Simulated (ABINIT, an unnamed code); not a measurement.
# How the form of the self-energy moves the gap of TlCl (Pm-3m), part 2 of 2

How much does the gap of TlCl (Pm-3m) depend on the approximation to the self-energy?

ABINIT 10.8.3; PBE and many-body steps on it, plane waves. Known limits of the many-body steps: not at the basis limit; no spin-orbit coupling; coarse k mesh.

So far. Step 3 (Screening, 4×4×4 mesh, 82 bands, screening to 141.5 eV): Local fields lower ε∞ by 15 %. On a Γ-centred mesh this coarse the value itself is usually too large, while a short band sum pulls it down. Step 4 (G0W0, Godby-Needs plasmon pole): The gap on the mesh goes from 2.08 eV to 3.22 eV, a correction of +1.14 eV.

The database entry behind the starting cell differs from later determinations by our own check (0.1 to 0.3 % short, probably kX units), so it need not match the best structure at ambient conditions.

### 5. G0W0, Hybertsen-Louie plasmon pole

Level of this step: G0W0 on PBE, plane waves, norm-conserving pseudopotentials (ABINIT).

The input, run.abi:

```
acell 3*1.0 Angstrom
rprim 
  3.834000000000 0.000000000000 0.000000000000
  0.000000000000 3.834000000000 0.000000000000
  0.000000000000 0.000000000000 3.834000000000
ntypat 2
znucl 81 17
natom 2
typat 1 2
xred 
  0.000000000000 0.000000000000 0.000000000000
  0.500000000000 0.500000000000 0.500000000000
pp_dirpath "pseudos"
pseudos "Tl.upf, Cl.upf"
ecut 34
ngkpt 4 4 4
nshiftk 1
shiftk 0 0 0
kptopt 1
chksymbreak 0
istwfk *1
occopt 1
irdwfk 1
optdriver 4
nband 82
gwcalctyp 0
ecutsigx 34
symsigma 1
nkptgw 2
kptgw 
  0.5000000000 0.0000000000 0.0000000000
  0.0000000000 0.0000000000 0.0000000000
bdgw 
  12 17
  12 16
ecuteps 5.2
irdscr 1
ppmodel 2
indata_prefix "in"
outdata_prefix "out"
tmpdata_prefix "tmp"
```

Run with:

```bash
> OMP_NUM_THREADS=1 mpirun -n 4 abinit run.abi > log
```

The log of the run:

```text
.Version 10.8.3 of ABINIT. v10.8.2 released Aug 2026.

 Symmetries : space group Pm -3 m (#221); Bravais cP (primitive cubic)
[... echo of the input left out ...]
== DATASET  1 ==================================================================
-   mpi_nproc: 4, omp_nthreads: 1 (-1 if OMP is not activated)

--- !DatasetInfo
iteration_state: {dtset: 1, }
dimensions: {natom: 2, nkpt: 10, mband: 82, nsppol: 1, nspinor: 1, nspden: 1, mpw: 3695, }
cutoff_energies: {ecut:  34.0, pawecutdg:  -1.0, }
electrons: {nelect:   2.80000000E+01, charge:   0.00000000E+00, occopt:   1.00000000E+00, tsmear:   1.00000000E-02, }

 SIGMA: Calculation of the GW corrections

 Based on a program developped by R.W. Godby, V. Olevano, G. Onida, and L. Reining.
 Incorporated in ABINIT by V. Olevano, G.-M. Rignanese, and M. Torrent.
.Using double precision arithmetic ; gwpc =  8

[... cell and pseudopotentials left out ...]
--------------------------------------------------------------------------------

 ==== K-mesh for the wavefunctions ====
 Number of points in the irreducible wedge :    10
[... list of points left out ...]
 Together with 48 symmetry operations and time-reversal symmetry
 yields    64 points in the full Brillouin Zone.

 ==== Q-mesh for screening function ====
 Number of points in the irreducible wedge :    10
[... list of points left out ...]
 Together with 48 symmetry operations and time-reversal symmetry
 yields    64 points in the full Brillouin Zone.

 vcoul_init : cutoff-mode = AUXILIARY_FUNCTION
 q-points for optical limit:   1
     1)      0.000010    0.000020    0.000030
 setmesh: FFT mesh size selected  =    40x   40x   40
          total number of points  =        64000

 Number of electrons calculated from density =   28.0000; Expected =   28.0000
[...]
number of omega for Sigma on real axis              0
 max omega for Sigma on real axis  [eV]           0.00
 zcut for avoiding poles [eV]                     0.10

 EPSILON^-1 parameters (SCR file):
 dimension of the eps^-1 matrix on file            203
 dimension of the eps^-1 matrix used               203
 number of plane-waves for wavefunctions          3695
 number of bands                                    82
 number of q-points in IBZ                          10
 number of frequencies                               2
 number of real frequencies                          1
 number of imag frequencies                          1

 matrix elements of self-energy operator (all in [eV])

 Perturbative Calculation

--- !SelfEnergy_ee
iteration_state: {dtset: 1, }
kpoint     : [   0.500,    0.000,    0.000, ]
spin       : 1
KS_gap     :    2.082
QP_gap     :    3.318
Delta_QP_KS:    1.236
data: !SigmaeeData |
     Band     E0 <VxcDFT>   SigX SigC(E0)      Z dSigC/dE  Sig(E)    E-E0       E
       12   3.031 -14.475 -18.756   2.670   0.847  -0.181 -15.839  -1.363   1.668
       13   3.031 -14.475 -18.756   2.670   0.847  -0.181 -15.839  -1.363   1.668
       14   4.127 -14.751 -17.532   1.497   0.855  -0.170 -15.848  -1.097   3.030
[...]
--- !SelfEnergy_ee
iteration_state: {dtset: 1, }
kpoint     : [   0.000,    0.000,    0.000, ]
spin       : 1
KS_gap     :    9.325
QP_gap     :   11.046
Delta_QP_KS:    1.720
data: !SigmaeeData |
     Band     E0 <VxcDFT>   SigX SigC(E0)      Z dSigC/dE  Sig(E)    E-E0       E
[...]
15  11.926  -8.940  -4.482  -4.135   0.875  -0.143  -8.658   0.282  12.208
       16  11.926  -8.940  -4.482  -4.135   0.875  -0.143  -8.658   0.282  12.208

== END DATASET(S) ==============================================================
================================================================================

 -outvars: echo values of variables after computation  --------
           etotal      0.0000000000E+00
            nband          82
             nkpt          10
          spgroup         221
 [... the other variables as echoed above ...]

 Calculation completed.
```

Numbers from this step:

```yaml
g0w0_gap_on_the_points_computed: 3.318 eV
starting_gap_on_the_mesh: 2.082 eV
k_of_the_valence_top: 0.5, 0, 0
k_of_the_conduction_bottom: 0.5, 0, 0
z_at_the_valence_top: 0.855
z_at_the_conduction_bottom: 0.876
least_direct_g0w0_gap_on_the_computed_points: 3.318 eV
```

Against G0W0 in ABINIT (4×4×4 mesh, 82 bands, screening to 141.5 eV, Godby-Needs plasmon pole), the gap moves by +0.095 eV.

### 6. G0W0, von der Linden-Horsch plasmon pole

run.abi, as its differences from that of step 5:

```diff
@@ -37,3 +37,3 @@
 irdscr 1
-ppmodel 2
+ppmodel 3
 indata_prefix "in"
```

The log of the run:

```text
.Version 10.8.3 of ABINIT. v10.8.2 released Aug 2026.

 Symmetries : space group Pm -3 m (#221); Bravais cP (primitive cubic)
[... echo of the input left out ...]
== DATASET  1 ==================================================================
-   mpi_nproc: 4, omp_nthreads: 1 (-1 if OMP is not activated)

--- !DatasetInfo
iteration_state: {dtset: 1, }
dimensions: {natom: 2, nkpt: 10, mband: 82, nsppol: 1, nspinor: 1, nspden: 1, mpw: 3695, }
cutoff_energies: {ecut:  34.0, pawecutdg:  -1.0, }
[...]
Band     E0 <VxcDFT>   SigX SigC(E0)      Z dSigC/dE  Sig(E)    E-E0       E
[...]
15  11.926  -8.940  -4.482  -4.278   0.898  -0.113  -8.779   0.161  12.087
       16  11.926  -8.940  -4.482  -4.278   0.898  -0.113  -8.779   0.161  12.087

== END DATASET(S) ==============================================================
================================================================================

 -outvars: echo values of variables after computation  --------
           etotal      0.0000000000E+00
            nband          82
             nkpt          10
          spgroup         221
 [... the other variables as echoed above ...]

 Calculation completed.
```

This step gave:

* G0W0 gap on the points computed: 3.238 eV
* starting gap on the mesh: 2.082 eV
* k of the valence top: 0.5, 0, 0
* k of the conduction bottom: 0.5, 0, 0
* least direct G0W0 gap on the computed points: 3.238 eV

Against G0W0 in ABINIT (4×4×4 mesh, 82 bands, screening to 141.5 eV, Godby-Needs plasmon pole), the gap moves by +0.015 eV.

### 7. One-shot Hartree-Fock

This step: one-shot Hartree-Fock on PBE, plane waves, norm-conserving pseudopotentials.

run.abi, as its differences from that of step 6:

```diff
@@ -24,4 +24,4 @@
 optdriver 4
-nband 82
-gwcalctyp 0
+nband 18
+gwcalctyp 5
 ecutsigx 34
@@ -35,5 +35,4 @@
   12 16
-ecuteps 5.2
-irdscr 1
-ppmodel 3
+ixc_sigma 40
+fftgw 31
 indata_prefix "in"
```

The log of the run:

```text
.Version 10.8.3 of ABINIT. v10.8.2 released Aug 2026.

 Symmetries : space group Pm -3 m (#221); Bravais cP (primitive cubic)
[... echo of the input left out ...]
== DATASET  1 ==================================================================
-   mpi_nproc: 4, omp_nthreads: 1 (-1 if OMP is not activated)

--- !DatasetInfo
iteration_state: {dtset: 1, }
dimensions: {natom: 2, nkpt: 10, mband: 18, nsppol: 1, nspinor: 1, nspden: 1, mpw: 3695, }
cutoff_energies: {ecut:  34.0, pawecutdg:  -1.0, }
[...]
Band     E0 <VxcDFT>   SigX SigC(E0)      Z dSigC/dE  Sig(E)    E-E0       E
[...]
15  11.926  -8.940  -4.482   0.000   1.000   0.000  -4.482   4.458  16.383
       16  11.926  -8.940  -4.482   0.000   1.000   0.000  -4.482   4.458  16.383

== END DATASET(S) ==============================================================
================================================================================

 -outvars: echo values of variables after computation  --------
           etotal      0.0000000000E+00
            nband          18
             nkpt          10
          spgroup         221
 [... the other variables as echoed above ...]

 Calculation completed.
```

Numbers from this step:

```yaml
quasiparticle_gap_on_the_points_computed: 8.345 eV
starting_gap_on_the_mesh: 2.082 eV
k_of_the_valence_top: 0.5, 0, 0
k_of_the_conduction_bottom: 0.5, 0, 0
least_direct_quasiparticle_gap_on_the_computed_points: 8.345 eV
```

Against G0W0 in ABINIT (4×4×4 mesh, 82 bands, screening to 141.5 eV, Godby-Needs plasmon pole), the gap moves by +5.122 eV.

### 8. The runs together

```csv
run,mesh,bands,screening cutoff (eV),DFT gap (eV),gap on the mesh (eV),direct (eV),ε∞ used
"G0W0, Godby-Needs plasmon pole",4×4×4,82,141.5,2.082,3.223,3.223,5.51
"G0W0, Hybertsen-Louie plasmon pole",4×4×4,82,141.5,2.082,3.318,3.318,5.51
"G0W0, von der Linden-Horsch plasmon pole",4×4×4,82,141.5,2.082,3.238,3.238,5.51
one-shot Hartree-Fock,4×4×4,-,-,2.082,8.345,8.345,-
```

### 9. Results

```json
{
  "G0W0, Godby-Needs plasmon pole": "3.223 eV",
  "G0W0, Hybertsen-Louie plasmon pole": "3.318 eV",
  "G0W0, von der Linden-Horsch plasmon pole": "3.238 eV",
  "one-shot Hartree-Fock": "8.345 eV",
  "known limits": "not at the basis limit; no spin-orbit coupling; coarse k mesh"
}
```

G0W0, Hybertsen-Louie plasmon pole: +0.095 eV against G0W0, Godby-Needs plasmon pole. G0W0, von der Linden-Horsch plasmon pole: +0.015 eV against G0W0, Godby-Needs plasmon pole. One-shot Hartree-Fock: +5.122 eV against G0W0, Godby-Needs plasmon pole. Bare exchange alone opens the gap to 8.35 eV; against G0W0, correlation takes back 5.12 eV. Bands and cutoff are finite, so the gap is not at the basis limit. The miss can reach some tenths of an eV and take either sign; the mesh is an error of its own. In the G0W0 runs levels were corrected at 2 k points alone, so a gap called «on the mesh» is the least over those, and an edge elsewhere would be missed. The 4×4×4 mesh is coarse for this cell, which bears on the long-range parts of exchange and screening. Where an edge is built on 6p states of lead, bismuth or thallium, scalar-relativistic gaps usually stand too wide, by a few tenths to over one eV. The many-body steps are scalar-relativistic: spin-orbit coupling is not in them.

[Paths, hosts, dates, memory and timing lines, banners, echoed tables and standing remarks are left out of the program output.]

[Logs are printed without paths, hosts, clocks, repeated set-up lines and the standing remarks that a program may print on its own settings, such as how far it seeks lower states.]

[Runs of the session that timed out or met a known fault of the program may be left out.]

[Hosts, paths, dates, database ids (printed as entryN), source tags and the programs' standing remarks are cut or masked in the printed files.]

[G0W0 gaps are taken among the corrected bands and points alone; a level outside them can change the order at an edge.]

[Where the unnamed code stands beside ABINIT at settings called matched, ABINIT's density can come from a denser mesh and the files from another edition; pairs whose starting gaps differed by over 0.03 eV were left out, so agreement reads better than it is.]
